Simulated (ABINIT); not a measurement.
# Excitons of MgF2 (Sellaite): kernels and approximations, part 2 of 3

Aim: the absorption spectrum of MgF2 (Sellaite) with electron-hole interaction, and what each part of the kernel does.

ABINIT 10.8.3; PBE and many-body steps on it, plane waves. Known limits of the many-body steps: not at the basis limit; coarse k mesh; bindings not settled in the k mesh.

So far. Step 5 (Excitons): The lowest state lies at 9.614 eV, 1.689 eV under the direct gap. Step 6 (Triplet (no exchange term)): The lowest triplet lies at 9.604 eV; without spin-orbit coupling triplets are dark, so no spectrum is read.

### Step 7. Beyond Tamm-Dancoff

Level of this step: Bethe-Salpeter equation on PBE with a scissors shift, plane waves, norm-conserving pseudopotentials (ABINIT).

run.abi

```
acell 3*1.0 Angstrom
rprim 
  4.625000000000 0.000000000000 0.000000000000
  0.000000000000 4.625000000000 0.000000000000
  0.000000000000 0.000000000000 3.052000000000
ntypat 2
znucl 12 9
natom 6
typat 1 1 2 2 2 2
xred 
  0.000000000000 0.000000000000 0.000000000000
  0.500000000000 0.500000000000 0.500000000000
  0.303000000000 0.303000000000 0.000000000000
  0.197000000000 0.803000000000 0.500000000000
  0.697000000000 0.697000000000 0.000000000000
  0.803000000000 0.197000000000 0.500000000000
pp_dirpath "pseudos"
pseudos "Mg.upf, F.upf"
ecut 38
ngkpt 4 4 4
nshiftk 1
shiftk 0 0 0
kptopt 1
chksymbreak 0
istwfk *1
occopt 1
irdwfk 1
optdriver 99
bs_calctype 1
mbpt_sciss 4.151 eV
bs_loband 16
nband 26
bs_exchange_term 1
bs_coulomb_term 11
bs_coupling 1
bs_algorithm 1
bs_freq_mesh 0 15 0.1 eV
zcut 0.15 eV
ecuteps 3.6
ecutwfn 19
inclvkb 2
irdscr 1
indata_prefix "in"
outdata_prefix "out"
tmpdata_prefix "tmp"
```

Command:

```sh
OMP_NUM_THREADS=1 mpirun -n 4 abinit run.abi > log
```

Numbers of over 12 decimals in the logs are rounded to 6 here.

The program printed:

```text
.Version 10.8.3 of ABINIT. v10.8.2 released Aug 2026.

 Symmetries : space group P4_2/m n m (#136); Bravais tP (primitive tetrag.)
[... echo of the input left out ...]
== DATASET  1 ==================================================================
-   mpi_nproc: 4, omp_nthreads: 1 (-1 if OMP is not activated)

--- !DatasetInfo
iteration_state: {dtset: 1, }
dimensions: {natom: 6, nkpt: 18, mband: 26, nsppol: 1, nspinor: 1, nspden: 1, mpw: 1756, }
cutoff_energies: {ecut:  19.0, pawecutdg:  -1.0, }
electrons: {nelect:   4.80000000E+01, charge:   0.00000000E+00, occopt:   1.00000000E+00, tsmear:   1.00000000E-02, }

 Exciton: Calculation of dielectric properties by solving the Bethe-Salpeter equation
 in frequency domain and reciprocal space on a transitions basis set.
 Based on a program developed by L. Reining, V. Olevano, F. Sottile,
 S. Albrecht, and G. Onida. Incorporated in ABINIT by M. Giantomassi.

.Using double precision arithmetic ; gwpc =  8

[... cell and pseudopotentials left out ...]
--------------------------------------------------------------------------------

 ==== K-mesh for the wavefunctions ====
 Number of points in the irreducible wedge :    18
[... list of points left out ...]
 Together with 16 symmetry operations and time-reversal symmetry
 yields    64 points in the full Brillouin Zone.

 ==== Q-mesh for the screening function ====
 Number of points in the irreducible wedge :    18
[... list of points left out ...]
 Together with 16 symmetry operations and time-reversal symmetry
 yields    64 points in the full Brillouin Zone.

 vcoul_init : cutoff-mode = AUXILIARY_FUNCTION
 q-points for optical limit:   1
     1)      0.000010    0.000020    0.000030
 setmesh: FFT mesh size selected  =    30x   30x   20
[...]
q = (  0.000000  0.000000  0.917917) [r.l.u.]
 q = (  1.391012  0.000000  0.000000) [r.l.u.]
 q = (  0.000000  1.391012  0.000000) [r.l.u.]
 q = (  0.000000  0.000000  0.917917) [r.l.u.]
 Number of electrons calculated from density =   47.8596; Expected =   48.0000
 average of density, n =  0.108634
 r_s =    1.3001
 omega_plasma =   31.7935 [eV]

. Writing resonant excitonic Hamiltonian on file out_BSR; file size=   0.01 [Gb].
. Writing coupling excitonic Hamiltonian on file out_BSC; file size=   0.01 [Gb].
. Direct diagonalization of the full excitonic Hamiltonian, Matrix size= 2304
. Using LAPACK sequential version to solve FHv = ev with H positive definite.
 First excitonic eigenvalue:    9.65 [eV].
 Last  excitonic eigenvalue:   19.38 [eV].

 GW  direct gap      11.30  0.00 [eV]
 EXC direct gap       9.65  0.00 [eV]
 EXC binding energy   1.65  0.00 [eV]

 Excitonic eigenvalues up to the GW energy gap [eV]
*** (  9.65  0.00)
*** ( 10.04  0.00)
*** ( 10.04  0.00)
[...]
*** ( 11.16  0.00)
*** ( 11.20  0.00)

 Macroscopic dielectric function:
 omega [eV] <KS_RPA_nlf>  <GW_RPA_nlf>  <BSE>
   0.0000   1.3100   0.0000   1.2246   0.0000   1.2843  -0.0000
   0.1000   1.3100   0.0001   1.2246   0.0000   1.2843   0.0001
   0.2000   1.3101   0.0002   1.2246   0.0001   1.2844   0.0001
[...]
0.8000   1.3117   0.0007   1.2252   0.0002   1.2857   0.0005
   0.9000   1.3122   0.0007   1.2254   0.0003   1.2860   0.0006

 Writing KS-RPA macroscopic dielectric function without local fields to file: out_RPA_NLF_MDF
 Writing GW-RPA macroscopic dielectric function without local fields to file: out_GW_NLF_MDF
 Writing EXC Macroscopic dielectric function to file: out_EXC_MDF

== END DATASET(S) ==============================================================
================================================================================

 -outvars: echo values of variables after computation  --------
           etotal      0.0000000000E+00
            nband          26
             nkpt          18
          spgroup         136
 [... the other variables as echoed above ...]

 Calculation completed.
```

Elapsed: 3.1 min, on 4 MPI ranks of Intel Xeon Platinum 8259CL at 2.50GHz (Skylake/Cascade Lake), shared host; peak memory 0.7 GiB.

Numbers from this step:

```
direct gap of the transition levels              : 11.30 eV
transitions in the window                        : 1152
lowest state                                     : 9.65 eV
binding of the lowest state below the direct gap : 1.653 eV
Coulomb term of one mesh cell                    : 1.316 eV
```

The binding is 1.3 times the screened Coulomb term of one mesh cell (1.32 eV), so it is not shown settled.

The lowest state lies at 9.650 eV, 1.653 eV under the direct gap.

### Step 8. Model screening

Changes to run.abi since step 7:

```diff
@@ -31,8 +31,8 @@
 bs_loband 16
-nband 26
+nband 28
 bs_exchange_term 1
-bs_coulomb_term 11
-bs_coupling 1
-bs_algorithm 1
-bs_freq_mesh 0 15 0.1 eV
+bs_coulomb_term 21
+bs_coupling 0
+bs_algorithm 2
+bs_freq_mesh 0 17 0.1 eV
 zcut 0.15 eV
@@ -41,3 +41,6 @@
 inclvkb 2
-irdscr 1
+mdf_epsinf 1.93
+irdden 1
+bs_haydock_niter 300
+bs_haydock_tol -0.02 0
 indata_prefix "in"
```

The program printed:

```text
.Version 10.8.3 of ABINIT. v10.8.2 released Aug 2026.

 Symmetries : space group P4_2/m n m (#136); Bravais tP (primitive tetrag.)
[... echo of the input left out ...]
== DATASET  1 ==================================================================
-   mpi_nproc: 4, omp_nthreads: 1 (-1 if OMP is not activated)

--- !DatasetInfo
iteration_state: {dtset: 1, }
dimensions: {natom: 6, nkpt: 18, mband: 28, nsppol: 1, nspinor: 1, nspden: 1, mpw: 1756, }
cutoff_energies: {ecut:  19.0, pawecutdg:  -1.0, }
[...]
0.1000   1.4342   0.0001   1.3214   0.0000   1.4133   0.0001
   0.2000   1.4343   0.0002   1.3214   0.0001   1.4134   0.0002
[...]
0.8000   1.4363   0.0008   1.3222   0.0003   1.4151   0.0007
   0.9000   1.4369   0.0009   1.3224   0.0003   1.4156   0.0008

== END DATASET(S) ==============================================================
================================================================================

 -outvars: echo values of variables after computation  --------
           etotal      0.0000000000E+00
            nband          28
             nkpt          18
          spgroup         136
 [... the other variables as echoed above ...]

 Calculation completed.
```

Run time: 3.5 min. Hardware: 4 MPI ranks; peak memory 0.66 GiB.

Numbers from this step:

- direct gap of the transition levels: 11.30 eV
- transitions in the window: 2304
- Coulomb term of one mesh cell: 1.316 eV

### Step 9. Empty states on the mesh, 4×4×6 mesh, 42 bands

This step: DFT, PBE, plane waves, norm-conserving pseudopotentials.

Changes to run.abi since step 8:

```diff
@@ -19,28 +19,15 @@
 ecut 38
-ngkpt 4 4 4
+ngkpt 4 4 6
 nshiftk 1
-shiftk 0 0 0
-kptopt 1
+shiftk 0.11 0.21 0.31
+kptopt 3
 chksymbreak 0
+iscf -2
+irdden 1
 istwfk *1
-occopt 1
-irdwfk 1
-optdriver 99
-bs_calctype 1
-mbpt_sciss 4.151 eV
-bs_loband 16
-nband 28
-bs_exchange_term 1
-bs_coulomb_term 21
-bs_coupling 0
-bs_algorithm 2
-bs_freq_mesh 0 17 0.1 eV
-zcut 0.15 eV
-ecuteps 3.6
-ecutwfn 19
-inclvkb 2
-mdf_epsinf 1.93
-irdden 1
-bs_haydock_niter 300
-bs_haydock_tol -0.02 0
+nband 42
+nbdbuf 4
+tolwfr 1e-09
+nstep 60
+prtvol 0
 indata_prefix "in"
```

The program printed:

```text
.Version 10.8.3 of ABINIT. v10.8.2 released Aug 2026.

 Symmetries : space group P4_2/m n m (#136); Bravais tP (primitive tetrag.)
[... echo of the input left out ...]
== DATASET  1 ==================================================================
-   mpi_nproc: 4, omp_nthreads: 1 (-1 if OMP is not activated)

--- !DatasetInfo
iteration_state: {dtset: 1, }
dimensions: {natom: 6, nkpt: 96, mband: 42, nsppol: 1, nspinor: 1, nspden: 1, mpw: 4969, }
cutoff_energies: {ecut:  38.0, pawecutdg:  -1.0, }
[...]
0.26997    0.45499    0.45704    0.51257    0.53694    0.58503    0.59462    0.68346
   0.68477    0.72165    0.78646    0.80495    0.83301    0.83532    0.85782    0.86220
   0.91906    0.98803
 prteigrs : prtvol=0 or 1, do not print more k-points.

== END DATASET(S) ==============================================================
================================================================================

 -outvars: echo values of variables after computation  --------
            nband          42
             nkpt          96
          spgroup         136
 [... the other variables as echoed above ...]

 Calculation completed.
```

Elapsed: 2.3 min, on 4 MPI ranks; peak memory 0.6 GiB; 9.2 min of CPU time.

Numbers from this step:

```yaml
gap: 7.299 eV
k_of_the_valence_top: 0.0275, 0.0525, 0.0517
k_of_the_conduction_bottom: 0.0275, 0.0525, 0.0517
least_direct_gap: 7.299 eV
k_points_computed: 96
lowest_point_of_the_top_converged_band_above_the_valence_top: 20.50 eV
```

On this mesh the gap is 7.299 eV.

### Step 10. Denser, shifted k mesh (4×4×6)

This step: Bethe-Salpeter equation on PBE with a scissors shift, plane waves, norm-conserving pseudopotentials.

Changes to run.abi since step 9:

```diff
@@ -24,10 +24,23 @@
 chksymbreak 0
-iscf -2
+istwfk *1
+occopt 1
+irdwfk 1
+optdriver 99
+bs_calctype 1
+mbpt_sciss 4.151 eV
+bs_loband 13
+nband 28
+bs_exchange_term 1
+bs_coulomb_term 21
+bs_coupling 0
+bs_algorithm 2
+bs_freq_mesh 0 17 0.1 eV
+zcut 0.15 eV
+ecuteps 3
+ecutwfn 19
+inclvkb 2
+mdf_epsinf 1.93
 irdden 1
-istwfk *1
-nband 42
-nbdbuf 4
-tolwfr 1e-09
-nstep 60
-prtvol 0
+bs_haydock_niter 300
+bs_haydock_tol -0.02 0
 indata_prefix "in"
```

The program printed:

```text
.Version 10.8.3 of ABINIT. v10.8.2 released Aug 2026.

 Symmetries : space group P4_2/m n m (#136); Bravais tP (primitive tetrag.)
[... echo of the input left out ...]
== DATASET  1 ==================================================================
-   mpi_nproc: 4, omp_nthreads: 1 (-1 if OMP is not activated)

--- !DatasetInfo
iteration_state: {dtset: 1, }
dimensions: {natom: 6, nkpt: 96, mband: 28, nsppol: 1, nspinor: 1, nspden: 1, mpw: 1756, }
cutoff_energies: {ecut:  19.0, pawecutdg:  -1.0, }
[...]
0.1000   1.4583   0.0001   1.3405   0.0000   1.4538   0.0001
   0.2000   1.4584   0.0002   1.3406   0.0001   1.4539   0.0002
[...]
0.8000   1.4605   0.0008   1.3414   0.0003   1.4559   0.0008
   0.9000   1.4611   0.0009   1.3416   0.0004   1.4565   0.0009

== END DATASET(S) ==============================================================
================================================================================

 -outvars: echo values of variables after computation  --------
           etotal      0.0000000000E+00
            nband          28
             nkpt          96
          spgroup         136
 [... the other variables as echoed above ...]

 Calculation completed.
```

Run time: 14 min. Hardware: 4 MPI ranks; peak memory 2.2 GiB; 56 min of CPU time.

Numbers from this step:

| Quantity | Value |
| --- | --- |
| direct gap of the transition levels | 11.45 eV |
| transitions in the window | 4608 |
| Coulomb term of one mesh cell | 1.150 eV |

### Step 11. Empty states on the mesh, 4×4×6 mesh, 42 bands

This step: DFT, PBE, plane waves, norm-conserving pseudopotentials.

Changes to run.abi since step 10:

```diff
@@ -24,23 +24,10 @@
 chksymbreak 0
+iscf -2
+irdden 1
 istwfk *1
-occopt 1
-irdwfk 1
-optdriver 99
-bs_calctype 1
-mbpt_sciss 4.151 eV
-bs_loband 13
-nband 28
-bs_exchange_term 1
-bs_coulomb_term 21
-bs_coupling 0
-bs_algorithm 2
-bs_freq_mesh 0 17 0.1 eV
-zcut 0.15 eV
-ecuteps 3
-ecutwfn 19
-inclvkb 2
-mdf_epsinf 1.93
-irdden 1
-bs_haydock_niter 300
-bs_haydock_tol -0.02 0
+nband 42
+nbdbuf 4
+tolwfr 1e-09
+nstep 60
+prtvol 0
 indata_prefix "in"
```

The program printed:

```text
.Version 10.8.3 of ABINIT. v10.8.2 released Aug 2026.

 Symmetries : space group P4_2/m n m (#136); Bravais tP (primitive tetrag.)
[... echo of the input left out ...]
== DATASET  1 ==================================================================
-   mpi_nproc: 4, omp_nthreads: 1 (-1 if OMP is not activated)

--- !DatasetInfo
iteration_state: {dtset: 1, }
dimensions: {natom: 6, nkpt: 96, mband: 42, nsppol: 1, nspinor: 1, nspden: 1, mpw: 4969, }
cutoff_energies: {ecut:  38.0, pawecutdg:  -1.0, }
[...]
0.26997    0.45499    0.45704    0.51257    0.53694    0.58503    0.59462    0.68346
   0.68477    0.72165    0.78646    0.80495    0.83301    0.83532    0.85782    0.86220
   0.91906    0.98803
 prteigrs : prtvol=0 or 1, do not print more k-points.

== END DATASET(S) ==============================================================
================================================================================

 -outvars: echo values of variables after computation  --------
            nband          42
             nkpt          96
          spgroup         136
 [... the other variables as echoed above ...]

 Calculation completed.
```

Run time: 2.3 min. Hardware: 4 MPI ranks; peak memory 0.6 GiB; 9.2 min of CPU time.

This step gave:

```yaml
gap: 7.299 eV
k_of_the_valence_top: 0.0275, 0.0525, 0.0517
k_of_the_conduction_bottom: 0.0275, 0.0525, 0.0517
least_direct_gap: 7.299 eV
k_points_computed: 96
lowest_point_of_the_top_converged_band_above_the_valence_top: 20.50 eV
```

On this mesh the gap is 7.299 eV.

### Step 12. Denser, shifted k mesh (4×4×6)

This step: Bethe-Salpeter equation on PBE with a scissors shift, plane waves, norm-conserving pseudopotentials.

Changes to run.abi since step 11:

```diff
@@ -24,10 +24,23 @@
 chksymbreak 0
-iscf -2
+istwfk *1
+occopt 1
+irdwfk 1
+optdriver 99
+bs_calctype 1
+mbpt_sciss 4.151 eV
+bs_loband 13
+nband 28
+bs_exchange_term 1
+bs_coulomb_term 21
+bs_coupling 0
+bs_algorithm 2
+bs_freq_mesh 0 17 0.1 eV
+zcut 0.15 eV
+ecuteps 3
+ecutwfn 19
+inclvkb 2
+mdf_epsinf 1.93
 irdden 1
-istwfk *1
-nband 42
-nbdbuf 4
-tolwfr 1e-09
-nstep 60
-prtvol 0
+bs_haydock_niter 300
+bs_haydock_tol -0.02 0
 indata_prefix "in"
```

The program printed:

```text
.Version 10.8.3 of ABINIT. v10.8.2 released Aug 2026.

 Symmetries : space group P4_2/m n m (#136); Bravais tP (primitive tetrag.)
[... echo of the input left out ...]
== DATASET  1 ==================================================================
-   mpi_nproc: 4, omp_nthreads: 1 (-1 if OMP is not activated)

--- !DatasetInfo
iteration_state: {dtset: 1, }
dimensions: {natom: 6, nkpt: 96, mband: 28, nsppol: 1, nspinor: 1, nspden: 1, mpw: 1756, }
cutoff_energies: {ecut:  19.0, pawecutdg:  -1.0, }
[...]
0.1000   1.4583   0.0001   1.3405   0.0000   1.4538   0.0001
   0.2000   1.4584   0.0002   1.3406   0.0001   1.4539   0.0002
[...]
0.8000   1.4605   0.0008   1.3414   0.0003   1.4559   0.0008
   0.9000   1.4611   0.0009   1.3416   0.0004   1.4565   0.0009

== END DATASET(S) ==============================================================
================================================================================

 -outvars: echo values of variables after computation  --------
           etotal      0.0000000000E+00
            nband          28
             nkpt          96
          spgroup         136
 [... the other variables as echoed above ...]

 Calculation completed.
```

It took 14 min on 4 MPI ranks; peak memory 2.2 GiB; 57 min of CPU time.

This step gave:

```
direct gap of the transition levels : 11.45 eV
transitions in the window           : 4608
Coulomb term of one mesh cell       : 1.150 eV
```

[end of part 2 of 3]

[Paths, hosts, dates, memory and timing lines, banners, echoed tables and standing remarks are left out of the program output.]

[Logs are printed without paths, hosts, clocks, repeated set-up lines and the standing remarks that a program may print on its own settings, such as how far it seeks lower states.]

[Runs of the session that timed out or met a known fault of the program may be left out.]

[Hosts, paths, dates, database ids (printed as entryN), source tags and the programs' standing remarks are cut or masked in the printed files.]

[G0W0 gaps are taken among the corrected bands and points alone; a level outside them can change the order at an edge.]

[Where the unnamed code stands beside ABINIT at settings called matched, ABINIT's density can come from a denser mesh and the files from another edition; pairs whose starting gaps differed by over 0.03 eV were left out, so agreement reads better than it is.]
